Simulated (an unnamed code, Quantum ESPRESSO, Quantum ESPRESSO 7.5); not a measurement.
## Work function of Al(111), 5 layers

Wanted: work functions and the surface dipole of Al(111), 5 layers at several levels, with their cost.

Method: plane-wave DFT, PBE, GBRV ultrasoft pseudopotentials (cross-check by the unnamed code with PAW datasets), in Quantum ESPRESSO 7.5.

The experiments to compare with:

“Properties of real metallic surfaces: Effects of density functional semilocality and van der Waals nonlocality” (2017, arxiv:1702.08515) quotes from earlier work for Al (clean (111) face): work function (clean (111) face) 4.32 eV.

## 1. The structure

The cell holds 5 atoms: 5 Al. Its edges and angles: a = 2.864 Å, b = 2.864 Å, c = 25.353 Å, α = 90.0°, β = 90.0°, γ = 60.0°. It derives from Al. Vacuum lies along c.

## 2. Relaxation with pw.x

The free layers are relaxed; atoms flagged 0 0 0 stay at their bulk places.

File relax.in:

```
&control
  prefix = 'relax'
  outdir = './out'
  pseudo_dir = './pseudo'
  nstep = 40
  forc_conv_thr = 0.001
  calculation = 'relax'
/
&system
  ibrav = 0
  nat = 5
  ntyp = 1
  ecutwfc = 40
  ecutrho = 200
  occupations = 'smearing'
  smearing = 'mv'
  degauss = 0.02
/
&electrons
  conv_thr = 1e-07
  mixing_beta = 0.4
  electron_maxstep = 120
  mixing_mode = 'local-TF'
/
&ions
/
ATOMIC_SPECIES
  Al  26.9815  al_pbe_v1.uspp.F.UPF
CELL_PARAMETERS angstrom
  2.86378246380552 0.00000000000000 0.00000000000000
  1.43189123190276 2.48010836456797 0.00000000000000
  0.00000000000000 0.00000000000000 25.35307436087194
ATOMIC_POSITIONS crystal
  Al  0.666666666700 0.666666666700 0.315543586002
  Al  0.000000000000 0.000000000000 0.407771793001
  Al  0.333333333300 0.333333333300 0.500000000000 0 0 0
  Al  0.666666666700 0.666666666700 0.592228206999
  Al  0.000000000000 0.000000000000 0.684456413998
K_POINTS automatic
  12 12 1 0 0 0
```

Launch:

```sh
> OMP_NUM_THREADS=1 mpirun -n 2 pw.x -nk 2 -in relax.in > relax.out
```

Output:

```text
Program PWSCF v.7.5 starts
[citation notice left out]

     Parallel version (MPI & OpenMP), running on       2 processor cores
     Number of MPI processes:                 2
     Threads/MPI process:                     1

     MPI processes distributed on     1 nodes
[...]
Current dimensions of program PWSCF are:
     Max number of different atomic species (ntypx) = 10
     Max number of k-points (npk) =  40000
     Max angular momentum in pseudopotentials (lmaxx) =  4
     Message from routine setup:
     using ibrav=0 with symmetry is DISCOURAGED, use correct ibrav instead

     K-points division:     npool     =       2
     Subspace diagonalization in iterative solution of the eigenvalue problem:
     a serial algorithm will be used

     G-vector sticks info
     --------------------
     sticks:   dense  smooth     PW     G-vecs:    dense   smooth      PW
     Sum         409     313    109                57983    41341    7729

     Using Slab Decomposition

     bravais-lattice index     =            0
     lattice parameter (alat)  =       5.4118  a.u.
     unit-cell volume          =    1215.1724 (a.u.)^3
     number of atoms/cell      =            5
     number of atomic types    =            1
     number of electrons       =        15.00
     number of Kohn-Sham states=           12
     kinetic-energy cutoff     =      40.0000  Ry
     charge density cutoff     =     200.0000  Ry
     scf convergence threshold =      1.0E-07
     mixing beta               =       0.4000
     number of iterations used =            8  local-TF  mixing
     energy convergence thresh.=      1.0E-04
     force convergence thresh. =      1.0E-03
     Exchange-correlation= SLA  PW   PBE  PBE
                           (   1   4   3   4   0   0   0)
     nstep                     =           40

     celldm(1)=   5.411765  celldm(2)=   0.000000  celldm(3)=   0.000000
     celldm(4)=   0.000000  celldm(5)=   0.000000  celldm(6)=   0.000000

     crystal axes: (cart. coord. in units of alat)
               a(1) = (   1.000000   0.000000   0.000000 )
               a(2) = (   0.500000   0.866025   0.000000 )
               a(3) = (   0.000000   0.000000   8.853003 )

     reciprocal axes: (cart. coord. in units 2 pi/alat)
               b(1) = (  1.000000 -0.577350  0.000000 )
               b(2) = (  0.000000  1.154701  0.000000 )
               b(3) = (  0.000000  0.000000  0.112956 )

     PseudoPot. # 1 for Al read from file:
     ./pseudo/al_pbe_v1.uspp.F.UPF
     Pseudo is Ultrasoft + core correction, Zval =  3.0
     Generated by new atomic code, or converted to UPF format
     Using radial grid of  893 points,  3 beta functions with:
                l(1) =   0
                l(2) =   1
                l(3) =   2
     Q(r) pseudized with  8 coefficients,  rinner =    0.900   0.900   0.900
                                                       0.900   0.900

     atomic species   valence    mass     pseudopotential
     Al                3.00    26.98150     Al( 1.00)

     12 Sym. Ops., with inversion, found ( 6 have fractional translation)

   Cartesian axes

     site n.     atom                  positions (alat units)
         1        Al     tau(   1) = (   1.0000000   0.5773503   2.7935083  )
         2        Al     tau(   2) = (   0.0000000   0.0000000   3.6100049  )
         3        Al     tau(   3) = (   0.5000000   0.2886751   4.4265014  )
         4        Al     tau(   4) = (   1.0000000   0.5773503   5.2429980  )
         5        Al     tau(   5) = (   0.0000000   0.0000000   6.0594946  )

     number of k points=    19  Marzari-Vanderbilt smearing, width (Ry)=  0.0200
                       cart. coord. in units 2pi/alat
        k(    1) = (   0.0000000   0.0000000   0.0000000), wk =   0.0138889
        k(    2) = (   0.0000000   0.0962250   0.0000000), wk =   0.0833333
        k(    3) = (   0.0000000   0.1924501   0.0000000), wk =   0.0833333
        k(    4) = (   0.0000000   0.2886751   0.0000000), wk =   0.0833333
        k(    5) = (   0.0000000   0.3849002   0.0000000), wk =   0.0833333
        k(    6) = (   0.0000000   0.4811252   0.0000000), wk =   0.0833333
        k(    7) = (   0.0000000  -0.5773503   0.0000000), wk =   0.0416667
        k(    8) = (   0.0833333   0.1443376   0.0000000), wk =   0.0833333
        k(    9) = (   0.0833333   0.2405626   0.0000000), wk =   0.1666667
        k(   10) = (   0.0833333   0.3367877   0.0000000), wk =   0.1666667
[...]
k(   19) = (   0.3333333  -0.5773503   0.0000000), wk =   0.0277778

     Dense  grid:    57983 G-vectors     FFT dimensions: (  27,  27, 216)

     Smooth grid:    41341 G-vectors     FFT dimensions: (  24,  24, 200)

     Estimated max dynamical RAM per process >      81.88 MB

     Estimated total dynamical RAM >     149.60 MB

     Initial potential from superposition of free atoms

     starting charge      14.9877, renormalised to      15.0000

     negative rho (up, down):  1.612E-04 0.000E+00
     Starting wfcs are   20 randomized atomic wfcs

     total cpu time spent up to now is        2.7 secs

     per-process dynamical memory:    46.5 Mb

     Self-consistent Calculation

     iteration #  1     ecut=    40.00 Ry     beta= 0.40
     Davidson diagonalization with overlap
     ethr =  1.00E-02,  avg # of iterations =  4.3

     negative rho (up, down):  3.084E-06 0.000E+00

     total cpu time spent up to now is        6.6 secs

     total energy              =     -33.50671514 Ry
     estimated scf accuracy    <       0.35331257 Ry

     iteration #  2     ecut=    40.00 Ry     beta= 0.40
[...]
negative rho (up, down):  4.879E-04 0.000E+00

[...]
total energy              =     -33.46841446 Ry
     estimated scf accuracy    <       0.22013251 Ry

     iteration #  3     ecut=    40.00 Ry     beta= 0.40
[...]
total energy              =     -33.48659388 Ry
     estimated scf accuracy    <       0.01612774 Ry

     iteration #  4     ecut=    40.00 Ry     beta= 0.40
[...]
negative rho (up, down):  1.199E-05 0.000E+00

[...]
total energy              =     -33.48641468 Ry
     estimated scf accuracy    <       0.01939334 Ry

     iteration #  5     ecut=    40.00 Ry     beta= 0.40
[...]
total energy              =     -33.48706855 Ry
     estimated scf accuracy    <       0.00577608 Ry

     iteration #  6     ecut=    40.00 Ry     beta= 0.40
[...]
Al               0.3333333333        0.3333333333        0.5000000000    0   0   0
Al               0.6666666667        0.6666666667        0.5920967303
Al               0.0000000000       -0.0000000000        0.6845563812

[...]
NEW-OLD atomic charge density approx. for the potential

     negative rho (up, down):  1.876E-04 0.000E+00

     total cpu time spent up to now is       59.1 secs

     per-process dynamical memory:    80.4 Mb

     Self-consistent Calculation

     iteration #  1     ecut=    40.00 Ry     beta= 0.40
     Davidson diagonalization with overlap
     ethr =  1.00E-06,  avg # of iterations =  2.0

     Threshold (ethr) on eigenvalues was too large:
     Diagonalizing with lowered threshold

     Davidson diagonalization with overlap
     ethr =  2.75E-08,  avg # of iterations =  2.4

     negative rho (up, down):  1.872E-04 0.000E+00

     total cpu time spent up to now is       63.9 secs

     total energy              =     -33.48615358 Ry
     estimated scf accuracy    <       0.00000624 Ry

[...]
iteration #  8     ecut=    40.00 Ry     beta= 0.40
[...]
negative rho (up, down):  1.876E-04 0.000E+00

[...]
End of self-consistent calculation

[...]
the Fermi energy is     1.4590 ev

!    total energy              =     -33.48615332 Ry
     estimated scf accuracy    <          2.5E-11 Ry
     smearing contrib. (-TS)   =      -0.00038966 Ry
     internal energy E=F+TS    =     -33.48576366 Ry

     The total energy is F=E-TS. E is the sum of the following terms:
     one-electron contribution =    -245.65925326 Ry
     hartree contribution      =     126.76139016 Ry
     xc contribution           =     -21.28494057 Ry
     ewald contribution        =     106.69704000 Ry

     convergence has been achieved in   8 iterations

     negative rho (up, down):  1.876E-04 0.000E+00

     Forces acting on atoms (cartesian axes, Ry/au):

     atom    1 type  1   force =     0.00000000    0.00000000   -0.00163857
     atom    2 type  1   force =     0.00000000    0.00000000    0.00206835
     atom    3 type  1   force =     0.00000000    0.00000000    0.00000000
     atom    4 type  1   force =     0.00000000    0.00000000   -0.00206835
     atom    5 type  1   force =     0.00000000    0.00000000    0.00163857

     Total force =     0.003732     Total SCF correction =     0.000007
     Energy error            =      2.4E-05 Ry
     Gradient error          =      2.1E-03 Ry/Bohr

     number of scf cycles    =   3
     number of bfgs steps    =   2

     energy             old  =     -33.4861289268 Ry
     energy             new  =     -33.4861533175 Ry

     CASE: energy            _new < energy            _old

     new trust radius        =       0.0049492905 bohr
     new conv_thr            =       0.0000000010 Ry

ATOMIC_POSITIONS (crystal)
Al               0.6666666667        0.6666666667        0.3153624756
Al              -0.0000000000        0.0000000000        0.4080065728
Al               0.3333333333        0.3333333333        0.5000000000    0   0   0
Al               0.6666666667        0.6666666667        0.5919934272
Al               0.0000000000       -0.0000000000        0.6846375244

[...]
NEW-OLD atomic charge density approx. for the potential

     negative rho (up, down):  1.872E-04 0.000E+00

     total cpu time spent up to now is       84.0 secs

     per-process dynamical memory:    76.1 Mb

[...]
!    total energy              =     -33.48618099 Ry
[...]
Total force =     0.002486     Total SCF correction =     0.000021
[...]
number of bfgs steps    =   3
[...]
energy             new  =     -33.4861809885 Ry
[...]
new trust radius        =       0.0074239358 bohr
[...]
Self-consistent Calculation

     iteration #  1     ecut=    40.00 Ry     beta= 0.40
     Davidson diagonalization with overlap
     ethr =  1.00E-06,  avg # of iterations =  2.5

     negative rho (up, down):  1.842E-04 0.000E+00

     total cpu time spent up to now is      113.8 secs

     total energy              =     -33.48620294 Ry
     estimated scf accuracy    <       0.00003035 Ry

[...]
iteration #  8     ecut=    40.00 Ry     beta= 0.40
[...]
negative rho (up, down):  1.859E-04 0.000E+00

[...]
End of self-consistent calculation

          k = 0.0000 0.0000 0.0000 (  5293 PWs)   bands (ev):

    -9.4330  -8.7170  -7.6122  -6.1108  -4.1782  -2.1428   0.2945   2.6511
     4.4857   5.4587   5.6392   7.1616

          k = 0.0000 0.0962 0.0000 (  5287 PWs)   bands (ev):

    -9.2660  -8.5505  -7.4467  -5.9464  -4.0145  -1.9850   0.4508   2.8047
     4.6435   5.6212   5.8026   7.3123

          k = 0.0000 0.1925 0.0000 (  5235 PWs)   bands (ev):

    -8.7660  -8.0523  -6.9512  -5.4547  -3.5256  -1.5123   0.9153   3.2516
     5.0870   6.0648   6.2572   6.7250

          k = 0.0000 0.2887 0.0000 (  5207 PWs)   bands (ev):

    -7.9360  -7.2253  -6.1291  -4.6396  -2.7185  -0.7302   1.6476   3.4335
     4.2377   4.3710   5.3430   5.9859

          k = 0.0000 0.3849 0.0000 (  5190 PWs)   bands (ev):

    -6.7813  -6.0750  -4.9868  -3.5103  -1.6186   0.2852   0.9560   1.6663
     2.6746   2.9828   4.0937   5.2284

          k = 0.0000 0.4811 0.0000 (  5162 PWs)   bands (ev):

    -5.3096  -4.6105  -3.5372  -2.1076  -1.4749  -0.8798  -0.0754   0.5029
     1.8056   1.8439   3.6359   4.2752

[...]
the Fermi energy is     1.4621 ev

!    total energy              =     -33.48620194 Ry
     estimated scf accuracy    <          4.7E-11 Ry
     smearing contrib. (-TS)   =      -0.00034526 Ry
     internal energy E=F+TS    =     -33.48585669 Ry

     The total energy is F=E-TS. E is the sum of the following terms:
     one-electron contribution =    -245.52471553 Ry
     hartree contribution      =     126.69530358 Ry
     xc contribution           =     -21.28265136 Ry
     ewald contribution        =     106.62620663 Ry

     convergence has been achieved in   8 iterations

     negative rho (up, down):  1.859E-04 0.000E+00

     Forces acting on atoms (cartesian axes, Ry/au):

     atom    1 type  1   force =     0.00000000    0.00000000   -0.00041008
     atom    2 type  1   force =     0.00000000    0.00000000    0.00022343
     atom    3 type  1   force =    -0.00000000    0.00000000    0.00000000
     atom    4 type  1   force =     0.00000000    0.00000000   -0.00022343
     atom    5 type  1   force =     0.00000000    0.00000000    0.00041008

     Total force =     0.000660     Total SCF correction =     0.000009
     Energy error            =      2.1E-05 Ry
     Gradient error          =      4.1E-04 Ry/Bohr

     bfgs converged in   5 scf cycles and   4 bfgs steps
     (criteria: energy <  1.0E-04 Ry, force <  1.0E-03 Ry/Bohr)

     End of BFGS Geometry Optimization

     Final energy             =     -33.4862019431 Ry

     File ./out/relax.bfgs deleted, as requested
Begin final coordinates

ATOMIC_POSITIONS (crystal)
Al               0.6666666667        0.6666666667        0.3152363805
Al              -0.0000000000        0.0000000000        0.4081615275
Al               0.3333333333        0.3333333333        0.5000000000    0   0   0
Al               0.6666666667        0.6666666667        0.5918384725
Al               0.0000000000       -0.0000000000        0.6847636195
End final coordinates

[...]
=------------------------------------------------------------------------------=
   JOB DONE.
=------------------------------------------------------------------------------=
```

Elapsed: 2.3 min, on 2 MPI ranks of Arm Neoverse N1, shared host; peak memory 0.22 GiB; 4 min of CPU time.

Step by step:

```tsv
step	energy less that of the first step (eV)	largest force (eV/Å)
1	0.0000	0.0771
2	-0.0004	0.0659
3	-0.0007	0.0532
4	-0.0011	0.0342
5	-0.0014	0.0105
```

Final coordinates:

```cif
data_structure
_symmetry_space_group_name_H-M 'P 1'
_symmetry_Int_Tables_number 1
_cell_length_a 2.8638
_cell_length_b 2.8638
_cell_length_c 25.3531
_cell_angle_alpha 90.000
_cell_angle_beta 90.000
_cell_angle_gamma 60.000
_cell_volume 180.07
loop_
_atom_site_label
_atom_site_type_symbol
_atom_site_fract_x
_atom_site_fract_y
_atom_site_fract_z
_atom_site_occupancy
Al1 Al 0.66667 0.66667 0.31524 1
Al2 Al 0.00000 0.00000 0.40816 1
Al3 Al 0.33333 0.33333 0.50000 1
Al4 Al 0.66667 0.66667 0.59184 1
Al5 Al 0.00000 0.00000 0.68476 1
```

 On the free atoms the largest force ends at 0.011 eV/Å.

Numbers from this step:

| Item | Value |
| --- | --- |
| free energy | -455.6030 eV |
| Fermi energy | 1.462 eV |

(Continued in part 2 of 5.)

[Logs are printed without paths, hosts, clocks, repeated set-up lines and the standing remarks that a program may print on its own settings, such as how far it seeks lower states.]

[Hosts, paths, dates, database ids (printed as entryN), source tags and the programs' standing remarks are cut or masked in the printed files.]

[Maps of the electrostatic potential energy from the unnamed code leave out the sawtooth potential of an applied field or a dipole correction, so their vacuum need not be flat; planar profiles and work functions include it.]
